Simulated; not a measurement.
## EuNi2As2: which magnetic order is lowest

Wanted: the moments of EuNi2As2 and the energy of each order that was tried.

Method: PBE with U = 6 eV on Eu f; plane-wave spin-polarised DFT, collinear, PAW, self-consistent single point; PAW set soft_1.

**Measured values to reproduce.**

“Spiral magnetic ordering of the Eu moments in EuNi2As2” (2018, arxiv:1811.07343) reports for EuNi2As2, tetragonal ThCr2Si2 type, by single-crystal neutron diffraction (Bi-flux-grown single crystal, 2 K): moment (ordered Eu moment, in the ab plane) 6.75 ± 0.06 μB [refined with spiral model; absorption correction was difficult for the irregularly shaped …].

Report form: the programs' logs are mostly left out.

### Step 1. The structure

The structure is tetragonal, space group I4/mmm (No. 139). The conventional cell has a = 4.087 Å, b = 4.087 Å, c = 10.127 Å, α = 90.00°, β = 90.00°, γ = 90.00°. Nearest to Eu lie 10 As at 3.20 to 3.69 Å and 8 Ni at 3.25 Å. Ni has 4 As at 2.35 Å and 4 Ni at 2.89 Å and 4 Eu at 3.25 Å nearest. Nearest to As lie 4 Ni at 2.35 Å and 5 As at 2.74 to 3.71 Å and 5 Eu at 3.20 to 3.69 Å. Farther neighbours are not listed.

### Step 2. Start 1: ferro +++

The first start has every moment pointing the same way.

Input file input.yaml:

```yaml
crystal:
  lattice:
    - [-2.0437191904, 2.0437191904, 5.0633895075]
    - [2.0437191904, -2.0437191904, 5.0633895075]
    - [2.0437191904, 2.0437191904, -5.0633895075]
  atoms:
    - { symbol: Eu, position: [0.0, 0.0, 0.0], spin: 7.0 }
    - { symbol: Ni, position: [0.75, 0.25, 0.5], spin: 1.0 }
    - { symbol: Ni, position: [0.25, 0.75, 0.5], spin: 1.0 }
    - { symbol: As, position: [0.63540339, 0.63540339, 0.0] }
    - { symbol: As, position: [0.36459661, 0.36459661, 0.0] }
magnetization:
  spin_polarized: true
kpoints:
  mp_grid: { grid: [10, 10, 10] }
hamiltonian:
  xc: pbe
  hubbard:
    sites: [{ species: Eu, l: f, u_eff: 6.0 }]
    projectors: ortho-atomic
  pseudopotentials: { kind: paw, paw: { folder: soft_1 } }
scf:
  occupations: { method: fermi_dirac, width: 0.05 }
  lower_state_search: "off"
checkpoint:
  write: ground.run
  compress: false
  write_wavefunctions: false
  write_every: 100000
```

The run is started by

```bash
dft run input.yaml --threads 4 --pin off --max-ram 8192MiB --backend cpu --events-out ev --progress --plain --runs-dir out
```

Run time: 31 s. Hardware: 4 threads of Arm Neoverse V1, shared host; peak memory 1 GiB.

Site moment by atom:

```tsv
atom	site moment (μB)
Eu1	6.89
Ni2	0.00
Ni3	0.00
As4	-0.01
As5	-0.01
```

The run ends ferromagnetic, with moments up to 6.89 μB; some typed moments fell under 0.15 μB.

### Step 3. Start 2: antiferro q=(1/2,1/2,1/2) +−+−−+

Wavevectors q are in fractions of the reciprocal vectors of the first cell as typed.

Now an order with opposed moments, at the same cutoff and smearing.

The cell is doubled to 10 atoms to hold this order.

input.yaml, the sections that differ from step 2:

```yaml
crystal:
  lattice:
    - [-4.0874383808, 4.0874383808, 10.126779015]
    - [0.0, 0.0, 10.126779015]
    - [0.0, 4.0874383808, 0.0]
  atoms:
    - { symbol: Eu, position: [0.0, 0.0, 0.0], spin: 7.0 }
    - { symbol: Eu, position: [0.5, 0.0, 0.0], spin: -7.0 }
    - { symbol: Ni, position: [0.0, 0.25, 0.5], spin: 1.0 }
    - { symbol: Ni, position: [0.5, 0.25, 0.5], spin: -1.0 }
    - { symbol: Ni, position: [0.5, 0.75, 0.5], spin: -1.0 }
    - { symbol: Ni, position: [0.0, 0.75, 0.5], spin: 1.0 }
    - { symbol: As, position: [0.0, 0.63540339, 0.0] }
    - { symbol: As, position: [0.5, 0.63540339, 0.0] }
    - { symbol: As, position: [0.0, 0.36459661, 0.0] }
    - { symbol: As, position: [0.5, 0.36459661, 0.0] }
kpoints:
  mp_grid: { grid: [5, 10, 10] }
# magnetization, hamiltonian, scf, checkpoint: as in step 2
```

Wall time 92 s (4 threads); peak memory 3 GiB.

Site moment by atom:

```tsv
atom	site moment (μB)
Eu1	6.89
Eu2	-6.89
Ni3	0.00
Ni4	0.00
Ni5	0.00
Ni6	0.00
As7	0.01
As8	-0.01
As9	0.01
As10	-0.01
```

The run ends antiferromagnetic, with moments up to 6.89 μB; some typed moments fell under 0.15 μB, 0.482 meV an atom below the first run in free energy.

### Step 4. Order 3, typed as antiferro q=(0,0,1/2) +−+−+−

A self-consistent run from these starting moments shows which magnetic state they lead to.

This order needs a doubled cell of 10 atoms.

This run holds the same structure in another cell (a 11.660 → 5.830 Å, b 10.127 → 5.830 Å, c 4.087 → 11.660 Å, α 90.0 → 139.0°, β 69.5 → 139.0°, γ 29.7 → 59.4°).

input.yaml, the sections that differ from step 3:

```yaml
crystal:
  lattice:
    - [-2.0437191904, 2.0437191904, 5.0633895075]
    - [2.0437191904, -2.0437191904, 5.0633895075]
    - [4.0874383808, 4.0874383808, -10.126779015]
  atoms:
    - { symbol: Eu, position: [0.0, 0.0, 0.0], spin: 7.0 }
    - { symbol: Eu, position: [0.0, 0.0, 0.5], spin: -7.0 }
    - { symbol: Ni, position: [0.75, 0.25, 0.25], spin: 1.0 }
    - { symbol: Ni, position: [0.75, 0.25, 0.75], spin: -1.0 }
    - { symbol: Ni, position: [0.25, 0.75, 0.25], spin: 1.0 }
    - { symbol: Ni, position: [0.25, 0.75, 0.75], spin: -1.0 }
    - { symbol: As, position: [0.63540339, 0.63540339, 0.0] }
    - { symbol: As, position: [0.63540339, 0.63540339, 0.5] }
    - { symbol: As, position: [0.36459661, 0.36459661, 0.0] }
    - { symbol: As, position: [0.36459661, 0.36459661, 0.5] }
kpoints:
  mp_grid: { grid: [10, 10, 5] }
# magnetization, hamiltonian, scf, checkpoint: as in step 3
```

Wall time 2.2 min (4 threads); peak memory 2.6 GiB.

Site moment by atom:

```tsv
atom	site moment (μB)
Eu1	6.88
Eu2	-6.88
Ni3	0.00
Ni4	0.00
Ni5	0.00
Ni6	0.00
As7	0.00
As8	0.00
As9	0.00
As10	0.00
```

The run ends antiferromagnetic, with moments up to 6.88 μB; some typed moments fell under 0.15 μB.

### Step 5. Start 4: antiferro q=(0,1/2,0) +−+−−+

The cell is doubled to 10 atoms to hold this order.

This run holds the same structure in another cell (b 5.830 → 11.660 Å, c 11.660 → 5.830 Å).

input.yaml, the sections that differ from step 4:

```yaml
crystal:
  lattice:
    - [-2.0437191904, 2.0437191904, 5.0633895075]
    - [4.0874383808, -4.0874383808, 10.126779015]
    - [2.0437191904, 2.0437191904, -5.0633895075]
  atoms:
    - { symbol: Eu, position: [0.0, 0.0, 0.0], spin: 7.0 }
    - { symbol: Eu, position: [0.0, 0.5, 0.0], spin: -7.0 }
    - { symbol: Ni, position: [0.75, 0.125, 0.5], spin: 1.0 }
    - { symbol: Ni, position: [0.75, 0.625, 0.5], spin: -1.0 }
    - { symbol: Ni, position: [0.25, 0.375, 0.5], spin: -1.0 }
    - { symbol: Ni, position: [0.25, 0.875, 0.5], spin: 1.0 }
    - { symbol: As, position: [0.63540339, 0.317701695, 0.0] }
    - { symbol: As, position: [0.63540339, 0.817701695, 0.0] }
    - { symbol: As, position: [0.36459661, 0.182298305, 0.0] }
    - { symbol: As, position: [0.36459661, 0.682298305, 0.0] }
kpoints:
  mp_grid: { grid: [10, 5, 10] }
# magnetization, hamiltonian, scf, checkpoint: as in step 4
```

Run time: 1.9 min. Hardware: 4 threads; peak memory 3.7 GiB; 7.6 min of CPU time.

The run ends antiferromagnetic, with moments up to 6.89 μB; some typed moments fell under 0.15 μB, 0.185 meV an atom above the first run in free energy.

### Step 6. Start 5: antiferro q=(0,0,1/2) +−+−−+

The cell is doubled to 10 atoms to hold this order.

input.yaml, the sections that differ from step 5:

```yaml
crystal:
  lattice:
    - [-2.0437191904, 2.0437191904, 5.0633895075]
    - [2.0437191904, -2.0437191904, 5.0633895075]
    - [4.0874383808, 4.0874383808, -10.126779015]
  atoms:
    - { symbol: Eu, position: [0.0, 0.0, 0.0], spin: 7.0 }
    - { symbol: Eu, position: [0.0, 0.0, 0.5], spin: -7.0 }
    - { symbol: Ni, position: [0.75, 0.25, 0.25], spin: 1.0 }
    - { symbol: Ni, position: [0.75, 0.25, 0.75], spin: -1.0 }
    - { symbol: Ni, position: [0.25, 0.75, 0.25], spin: -1.0 }
    - { symbol: Ni, position: [0.25, 0.75, 0.75], spin: 1.0 }
    - { symbol: As, position: [0.63540339, 0.63540339, 0.0] }
    - { symbol: As, position: [0.63540339, 0.63540339, 0.5] }
    - { symbol: As, position: [0.36459661, 0.36459661, 0.0] }
    - { symbol: As, position: [0.36459661, 0.36459661, 0.5] }
kpoints:
  mp_grid: { grid: [10, 10, 5] }
# magnetization, hamiltonian, scf, checkpoint: as in step 5
```

Run time: 2.1 min. Hardware: 4 threads; peak memory 4 GiB; 8.3 min of CPU time.

The run ends antiferromagnetic, with moments up to 6.88 μB; some typed moments fell under 0.15 μB.

### Step 7. Run 6 (antiferro q=(0,1/2,0) +−+−+−)

This order needs a doubled cell of 10 atoms.

input.yaml, the sections that differ from step 6:

```yaml
crystal:
  lattice:
    - [-2.0437191904, 2.0437191904, 5.0633895075]
    - [4.0874383808, -4.0874383808, 10.126779015]
    - [2.0437191904, 2.0437191904, -5.0633895075]
  atoms:
    - { symbol: Eu, position: [0.0, 0.0, 0.0], spin: 7.0 }
    - { symbol: Eu, position: [0.0, 0.5, 0.0], spin: -7.0 }
    - { symbol: Ni, position: [0.75, 0.125, 0.5], spin: 1.0 }
    - { symbol: Ni, position: [0.75, 0.625, 0.5], spin: -1.0 }
    - { symbol: Ni, position: [0.25, 0.375, 0.5], spin: 1.0 }
    - { symbol: Ni, position: [0.25, 0.875, 0.5], spin: -1.0 }
    - { symbol: As, position: [0.63540339, 0.317701695, 0.0] }
    - { symbol: As, position: [0.63540339, 0.817701695, 0.0] }
    - { symbol: As, position: [0.36459661, 0.182298305, 0.0] }
    - { symbol: As, position: [0.36459661, 0.682298305, 0.0] }
kpoints:
  mp_grid: { grid: [10, 5, 10] }
# magnetization, hamiltonian, scf, checkpoint: as in step 6
```

Run time: 3.5 min. Hardware: 4 threads; peak memory 3.6 GiB.

The run ends antiferromagnetic, with moments up to 6.89 μB; some typed moments fell under 0.15 μB, 0.185 meV an atom above the first run in free energy.

### Step 8. Ranking

Lowest of the starts tried; no proof of the ground state; magnetic atoms are those with over 0.25 μB in the lowest state with moments; «order kept» is no where a typed moment turned over or fell under 0.15 μB. Ranking, by row:

```tsv
typed order	final state	order kept	energy over the lowest (meV an atom)	energy (meV a magnetic atom)	largest moment (μB)	net moment (μB a cell)	atoms
antiferro q=(1/2,1/2,1/2) +-+--+	antiferromagnetic	no	0	0	6.89	0	10
ferro +++	ferromagnetic	no	0.482	2.411	6.889	7.034	5
antiferro q=(0,0,1/2) +-+--+	antiferromagnetic	no	0.517	2.587	6.884	0	10
antiferro q=(0,0,1/2) +-+-+-	antiferromagnetic	no	0.517	2.587	6.884	0	10
antiferro q=(0,1/2,0) +-+-+-	antiferromagnetic	no	0.668	3.338	6.887	0	10
antiferro q=(0,1/2,0) +-+--+	antiferromagnetic	no	0.668	3.338	6.887	0	10
```

### Step 9. What came out

```json
{"lowest state found": "antiferromagnetic (typed antiferro q=(1/2,1/2,1/2) +−+−−+)", "largest site moment in that state": "6.89 μB", "net moment a cell in that state": "0 μB", "next state": "ferromagnetic, 2.41 meV a magnetic atom higher"}
```

What this shows: Of the runs that finished, the antiferromagnetic state from the start «antiferro q=(1/2,1/2,1/2) +−+−−+» lies lowest, with moments up to 6.89 μB, 2.4 meV a magnetic atom below the next, a ferromagnetic state. These are free energies at a smearing of 0.05 eV; extrapolated to zero width the step to the next state is 1.92 meV a magnetic atom.

To bear in mind: Only free energies at a smearing of 0.05 eV are compared; with states at the Fermi level the differences shift at zero width. Only 4 distinct collinear end states were compared; further patterns, canted and longer-period orders are not in the ranking. Computed site moments are spin alone, inside a sphere; measured ones hold the orbital part as well. The cell is a computed entry of a database, at its computed volume; whether it is the phase that this substance takes at low temperature was not checked, so the results belong to this structure alone. The program's own search for lower states was off in the run that this rests on. The 4f shell is half filled, so it carries no orbital moment to first order.

Computed beside measured:

```
        quantity  measured  PBE with U = 6 eV on Eu f
moment (Eu) (μB)      6.75              6.89 (+2.1 %)
```

Measured values from arxiv:1811.07343 (2018).

Verdict: The moment is off by +2.1 %. No cell relaxation is part of this session.

[Logs and program files are shortened in this print: banners, set-up blocks, solver, clock and traceback lines can be left out without a mark of their own.]

[Logs are printed without paths, hosts, clocks, repeated set-up lines and the standing remarks that a program may print on its own settings, such as how far it seeks lower states.]

[Hosts, paths, dates, database ids (printed as entryN), source tags and the programs' standing remarks are cut or masked in the printed files.]

[Where a cell is said to come from a database of computed structures, the database is the Materials Project.]
